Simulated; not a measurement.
# SnS (model structure) sheet: optical absorption

A sheet has no bulk dielectric constant, so the results for SnS (model structure) are given per area. The cell was made here by substitution or stacking, whether or not such a phase is known.

Method: DFT, PBE, plane-wave PAW, default files, scalar-relativistic, independent-particle optical response without local fields.

This is a report of a sequence of runs, with most program output left out.

## 1. Starting point

The cell holds 4 atoms: 2 Sn and 2 S. Its edges and angles: a = 4.626 Å, b = 3.923 Å, c = 29.570 Å, α = 90.0°, β = 90.0°, γ = 90.0°. All Ge replaced by Sn in a single layer of GeS. Vacuum lies along c. The height across the vacuum is the one that the program set for its solve, not the one typed.

## 2. Relaxation

Spectra hang on bond lengths, so the cell is first brought to its minimum.

This step: DFT, PBE, plane-wave PAW, default files, scalar-relativistic, relaxation.

input.yaml reads:

```yaml
crystal:
  lattice:
    - [4.625724, 0.0, 0.0]
    - [0.0, 3.923096, 0.0]
    - [0.0, 0.0, 18.6810398]
  atoms:
    - { symbol: Sn, position: [0.0, 0.0, 0.57721194] }
    - { symbol: Sn, position: [0.5, 0.5, 0.42278806] }
    - { symbol: S, position: [0.13, 0.0, 0.43993285] }
    - { symbol: S, position: [0.63, 0.5, 0.56006715] }
  periodic: [true, true, false]
kpoints:
  mp_grid: { grid: [6, 7, 1] }
scf:
  occupations: { method: fermi_dirac, width: 0.05 }
hamiltonian:
  xc: pbe
  pseudopotentials: { kind: paw }
output:
  forces: true
  stress: true
relax:
  f_tol: 0.02
  max_steps: 50
  cell: {}
```

Started as:

```
> dft run input.yaml --threads 4 --pin off --max-ram 8192MiB --backend cpu --events-out ev --progress --plain --runs-dir out
```

Wall time 39 s (4 threads of Intel Xeon Platinum 8375C at 2.90GHz (Ice Lake), shared host); peak memory 0.84 GiB; 2.4 min of CPU time.

With the open boundary the program solves in a cell lengthened to 29.6 Å along the normal; volumes below are of that cell.

The steps of the relaxation:

```
step  energy less that of the first step (eV)  largest force component (eV/Å)  volume (Å³)
   1                                   0.0000                          0.3032       536.60
   2                                  -0.0195                          0.1500       536.72
   3                                  -0.0263                          0.0290       536.15
   4                                  -0.0313                          0.0495       534.86
   5                                  -0.0387                          0.0581       527.42
   6                                  -0.0444                          0.0480       513.79
   7                                  -0.0435                          0.0669       524.72
   8                                  -0.0467                          0.0035       519.05
  9*                                  -0.0465                          0.0036       519.05
```

Relaxation steps marked * repeat the geometry before them on a plane-wave basis chosen anew for their cell, so energy and pressure can jump there. Relaxation step 7 was tried and not accepted.

Forces are held to the 4 operations that the run works with; a distortion that breaks them can't arise in this run.

```
cell as run  before  after  change
      a (Å)   4.626  4.305  -6.9 %
      b (Å)   3.923  4.078  +3.9 %
```

The atoms that moved most (Å, along periodic axes as changes of fractional coordinates times the final cell, across vacuum about the mean position):

```
atom      dx     dy      dz  length
  S3  -0.108  0.000  -0.020   0.110
  S4  -0.108  0.000   0.020   0.110
 Sn1   0.108  0.000  -0.016   0.109
 Sn2   0.108  0.000   0.016   0.109
```

The relaxed structure:

```xyz
4
Lattice="4.3047 0.0000 0.0000 0.0000 4.0778 0.0000 0.0000 0.0000 29.5696" Properties=species:S:1:pos:R:3
Sn    0.1081    0.0000   10.7670
Sn    2.2605    2.0389    7.9141
S     0.4515    0.0000    8.1982
S     2.6038    2.0389   10.4828
```

The relaxation ends with a largest force component of 0.0036 eV/Å.

## 3. Ground state and bands

First the ground state: is it a metal or has it a gap?

This step: DFT, PBE, plane-wave PAW, default files, scalar-relativistic, ground state.

The cell differs from the one that the last finished run ended in (c 29.570 → 17.850 Å).

input.yaml reads:

```yaml
crystal:
  lattice:
    - [4.3046937442, 0.0, 0.0]
    - [0.0, 4.0777772638, 0.0]
    - [0.0, 0.0, 17.85]
  atoms:
    - { symbol: Sn, position: [0.0251219398, 0.0, 0.5799134306] }
    - { symbol: Sn, position: [0.5251219398, 0.5, 0.4200865694] }
    - { symbol: S, position: [0.1048780602, 0.0, 0.4360065913] }
    - { symbol: S, position: [0.6048780602, 0.5, 0.5639934087] }
kpoints:
  mp_grid: { grid: [6, 7, 1] }
  band_path:
    path:
      - [0.0, 0.0, 0.0]
      - [-0.5, 0.0, 0.0]
      - [-0.5, -0.5, 0.0]
      - [0.0, -0.5, 0.0]
      - [0.0, 0.0, 0.0]
      - [-0.5, -0.5, 0.0]
    npoints: 12
scf:
  occupations: { method: fermi_dirac, width: 0.05 }
  n_extra_bands: 8
hamiltonian:
  xc: pbe
  pseudopotentials: { kind: paw }
output:
  forces: true
  stress: true
  populations: true
  write_bands: true
  write_density: true
  write_potential: true
  elf: true
  volumetric_format: npy
```

Run time: 7 s. Hardware: 4 threads; peak memory 0.77 GiB; 26 s of CPU time.

Read-outs, printed or worked out from the files:

```
free energy                  : -13854.1983 eV
Fermi energy                 : -0.04543 eV
gap by band count            : 1.631 eV
electrons                    : 40
symmetry operations          : 4
gap on the path              : 1.505 eV
least direct gap on the path : 1.626 eV
```

There is a gap, 1.50 eV on the path, so no carriers' term is needed.

Electronic bands along the path, in eV, zero at the Fermi level; v1 is the highest filled band, c1 the lowest empty one:

```
  point     v4     v3     v2     v1    c1    c2    c3    c4
      Γ  -3.68  -2.42  -2.38  -0.86  1.02  2.72  3.08  3.41
halfway  -3.08  -2.30  -1.27  -1.25  1.53  1.67  2.72  2.75
      X  -2.55  -2.55  -1.01  -1.01  1.23  1.23  2.35  2.35
halfway  -2.94  -2.94  -1.83  -1.83  2.12  2.12  3.25  3.25
      S  -3.90  -3.90  -2.17  -2.17  2.94  2.94  3.82  3.82
halfway  -3.04  -3.04  -1.93  -1.93  1.98  1.98  3.15  3.15
      Y  -2.53  -2.53  -1.21  -1.21  1.10  1.10  2.09  2.09
halfway  -3.18  -2.31  -1.47  -1.19  1.51  1.67  2.59  2.94
      Γ  -3.68  -2.42  -2.38  -0.86  1.02  2.72  3.08  3.41
halfway  -3.20  -2.29  -1.82  -1.02  1.39  2.22  2.27  3.46
      S  -3.90  -3.90  -2.17  -2.17  2.94  2.94  3.82  3.82
```

Valence density in the ca plane at fractional y = 0.000, with atoms of Sn and S within 0.2 Å of it. It is the smooth field of the valence electrons, not physical close to the nuclei.

Ten steps, logarithmic in the rise over the least value, from '0' (0 e/Å³) to '9' (14 e/Å³), each cell a mean:
```
00000000000000001244322368752100000000000000
00000000000000000122211134421000000000000000
00000000000000000001000011110000000000000000
00000000000000000000000000000000000000000000
00000000000000000000000000000000000000000000
00000000000000000111110000000000000000000000
00000000000000001233321111110000000000000000
00000000000000001344432234421000000000000000
00000000000000002442443368752100000000000000
00000000000000002444443479963100000000000000
```
Atoms in or near the plane, at fractional coordinates: Sn at (0.58, 0.03), S at (0.44, 0.10).

Electrostatic potential energy in the ca plane at fractional y = 0.000, with atoms of Sn and S within 0.2 Å of it. With pseudopotentials it is smooth inside the atoms' cores, unlike the true potential.

Ten even steps from '0' (-20 eV) to '9' (4 eV), each cell a mean:
```
99999999999999999731377238715899999999999999
99999999999999999988898621147999999999999999
99999999999999999999999876678999999999999999
99999999999999999999999998999999999999999999
99999999999999999999999999999999999999999999
99999999999999999998999999999999999999999999
99999999999999999865689876789999999999999999
99999999999999998400058621248999999999999999
99999999999999998200026238616899999999999999
99999999999999998300036179934899999999999999
```
Atoms in or near the plane, at fractional coordinates: Sn at (0.58, 0.03), S at (0.44, 0.10).

## 4. Spectrum

The spectrum is a sum over vertical transitions between filled and empty bands at the fixed density, so many empty bands are needed.

This step: DFT, PBE, plane-wave PAW, default files, scalar-relativistic, independent-particle optical response without local fields.

input.yaml, the sections that differ from step 3:

```yaml
kpoints:
  mp_grid: { grid: [6, 7, 1] }
scf:
  occupations: { method: fixed }
output:
  optics:
    e_range: [0, 10]
    de: 0.05
    sigma: 0.1
    nscf_kmesh: { grid: [12, 12, 1] }
    bands: { spectra_wanted_up_to: 10 }
# crystal, hamiltonian: as in step 3
```

Wall time 45 s (4 threads); peak memory 1.6 GiB.

This step gave:

```
static polarisability along x                         : 6.186 Å
onset (0.5 % absorbance, or the direct gap if higher) : 1.626 eV
strongest absorbance peak                             : 3.225 eV
peak absorbance                                       : 22.17 %
least direct gap on the mesh                          : 1.626 eV
bands summed                                          : 57
spectra valid up to                                   : 14.10 eV
program's estimate of the k-sum error in Im epsilon   : 0.09 %
electrons in the f-sum                                : 19.96
```

The absorbance of the free sheet has structure finer than the step of the table below, so its rows give means over 0.25 eV, whole bins alone (the curve runs from 0 to 10 eV). Peaks (eV: height): E ∥ x 2.450: 21.9, 3.250: 22.0, 6.750: 11.5, 8.350: 9.88; E ∥ y 2.450: 22.3, 3.250: 21.0, 6.700: 11.8, 8.150: 10.3.

The absorbance of the free sheet by photon energy; means over each step:

```
photon energy (eV)  E ∥ x (%)  E ∥ y (%)
              1.25     6.4e-4          0
              1.50      0.768     0.0390
              1.75       3.70       1.86
              2.00       4.45       5.09
              2.25       8.52       9.62
              2.50       19.0       19.7
              2.75       11.2       12.2
              3.00       13.1       14.4
              3.25       20.6       19.9
              3.50       16.4       16.5
              3.75       16.9       16.4
              4.00       13.1       14.4
              4.25       10.4       11.3
              4.50       11.1       12.7
              4.75       11.2       10.9
              5.00       9.85       10.3
              5.25       8.93       9.43
              5.50       8.13       8.53
              5.75       7.69       8.12
              6.00       7.29       8.03
              6.25       7.59       9.45
              6.50       9.39       10.9
              6.75       11.3       11.3
              7.00       8.70       8.01
              7.25       5.06       4.78
              7.50       6.31       4.61
              7.75       4.47       4.81
              8.00       5.97       7.51
              8.25       9.10       9.36
              8.50       7.16       7.36
              8.75       6.25       6.32
              9.00       6.75       6.65
              9.25       7.45       6.83
              9.50       7.14       5.99
              9.75       6.03       4.71
```

The Im polarisability per area has structure finer than the step of the table below, so its rows give means over 0.25 eV, whole bins alone (the curve runs from 0 to 10 eV). Peaks (eV: height): E ∥ x 2.450: 18.4, 3.200: 14.2; E ∥ y 2.450: 18.9, 3.250: 13.1.

Im polarisability per area against photon energy; means over each step:

```
photon energy (eV)  E ∥ x (Å)  E ∥ y (Å)
              1.25     7.3e-4          0
              1.50      0.779     0.0383
              1.75       3.45       1.68
              2.00       3.67       4.23
              2.25       6.65       7.58
              2.50       15.2       15.9
              2.75       7.29       8.04
              3.00       8.03       8.92
              3.25       12.8       12.2
              3.50       8.89       8.99
              3.75       8.63       8.32
              4.00       5.98       6.71
              4.25       4.30       4.74
              4.50       4.36       5.10
              4.75       4.22       4.07
              5.00       3.45       3.62
              5.25       2.95       3.13
              5.50       2.54       2.68
              5.75       2.28       2.42
              6.00       2.06       2.29
              6.25       2.07       2.63
              6.50       2.51       2.97
              6.75       2.98       2.99
              7.00       2.16       1.98
              7.25       1.16       1.09
              7.50       1.41       1.01
              7.75      0.951       1.02
              8.00       1.25       1.60
              8.25       1.91       1.98
              8.50       1.44       1.48
              8.75       1.20       1.21
              9.00       1.26       1.25
              9.25       1.37       1.25
              9.50       1.28       1.06
              9.75       1.04      0.799
```

The Re polarisability per area by photon energy:

```
photon energy (eV)  E ∥ x (Å)  E ∥ y (Å)
               0.0       6.19       6.24
               0.5       6.38       6.42
               1.0       7.10       7.07
               1.5       10.0       8.91
               2.0       9.74       11.3
               2.5       3.72       4.42
               3.0       6.78       5.64
               3.5      -1.53      -1.54
               4.0      -3.55      -3.09
               4.5      -1.46      -2.06
               5.0      -2.13      -2.05
               5.5      -1.85      -2.01
               6.0      -1.26      -1.20
               6.5     -0.659      -1.48
               7.0      -2.50      -2.74
               7.5      -1.30      -1.32
               8.0     -0.510     -0.387
               8.5      -1.55      -1.60
               9.0      -1.01      -1.18
               9.5      -1.27      -1.45
              10.0      -1.03      -1.14
```

## 5. Static response with local fields

A static field by perturbation theory: the induced potential is included, and the Born charges come with it.

This step: DFT, PBE, plane-wave PAW, default files, scalar-relativistic, static field response by perturbation theory with local fields.

input.yaml, the sections that differ from step 4:

```yaml
crystal:
  lattice:
    - [4.3046937442, 0.0, 0.0]
    - [0.0, 4.0777772638, 0.0]
    - [0.0, 0.0, 17.85]
  atoms:
    - { symbol: Sn, position: [0.0251219398, 0.0, 0.5799134306] }
    - { symbol: Sn, position: [0.5251219398, 0.5, 0.4200865694] }
    - { symbol: S, position: [0.1048780602, 0.0, 0.4360065913] }
    - { symbol: S, position: [0.6048780602, 0.5, 0.5639934087] }
  periodic: [true, true, false]
dielectric: {}
# kpoints, scf, hamiltonian: as in step 4
# output: removed
```

Elapsed: 69 s, on 4 threads; peak memory 2 GiB.

Read-outs, printed or worked out from the files:

| Quantity | Value |
| --- | --- |
| static polarisability along x | 5.726 Å |

Polarisability per area with local fields (Å):

```
5.73 0.00 0.00
0.00 5.88 0.00
0.00 0.00 0.43
```

Diagonal elements. Born, by row:

```
atom  Z*xx (e)  Z*yy (e)  Z*zz (e)
 Sn1     3.539     3.968     0.281
 Sn2     3.539     3.968     0.281
  S3    -3.539    -3.968    -0.281
  S4    -3.539    -3.968    -0.281
```

The principal values of the polarisability per area with local fields are 0.43, 5.73 and 5.88 Å.

## 6. Summary of results

| Property | Result |
| --- | --- |
| gap on the path | 1.50 eV |
| least direct gap on the path | 1.63 eV |
| static polarisability along x | 6.19 Å |
| onset (0.5 % absorbance, or the direct gap if higher) | 1.63 eV |
| strongest absorbance peak | 3.23 eV |
| peak absorbance | 22.2 % |
| static polarisability along x (static response with local fields) | 5.73 Å |

At this level (PBE, independent particles) the SnS sheet has a static in-plane polarisability of 6.19 Å (5.73 Å with local fields) and absorbs 6.9 % of green light at normal incidence (E ∥ x). The gap is indirect (1.50 eV), so absorption without phonons can begin only at the direct gap of 1.63 eV. Lines 0.1 eV wide carry a tail of absorption under the direct gap, past the threshold already at 1.51 eV. In the base run the highest peak of the absorbance is 22.2 % of normally incident light, at 3.23 eV (E ∥ x, up to 10 eV). With local fields and the functional's kernel the static response is 5.73 against 6.19 for independent particles (-7 %). In the base spectrum excitons and phonon-assisted transitions are missing, and so are local fields; PBE gaps are as a rule too small, which pulls the onset down and the polarisability up. In the base run ε includes the program's bounded estimate of what the bands above those summed add. Spin-orbit coupling is left out although heavy atoms are present. In the base run the cell is 17.9 Å high, and the in-plane polarisability is (ε − 1) times that height over 4π; a run in another cell uses its own height.

[Logs are printed without paths, hosts, clocks, repeated set-up lines and the standing remarks that a program may print on its own settings, such as how far it seeks lower states.]

[Hosts, paths, dates, database ids (printed as entryN), source tags and the programs' standing remarks are cut or masked in the printed files.]
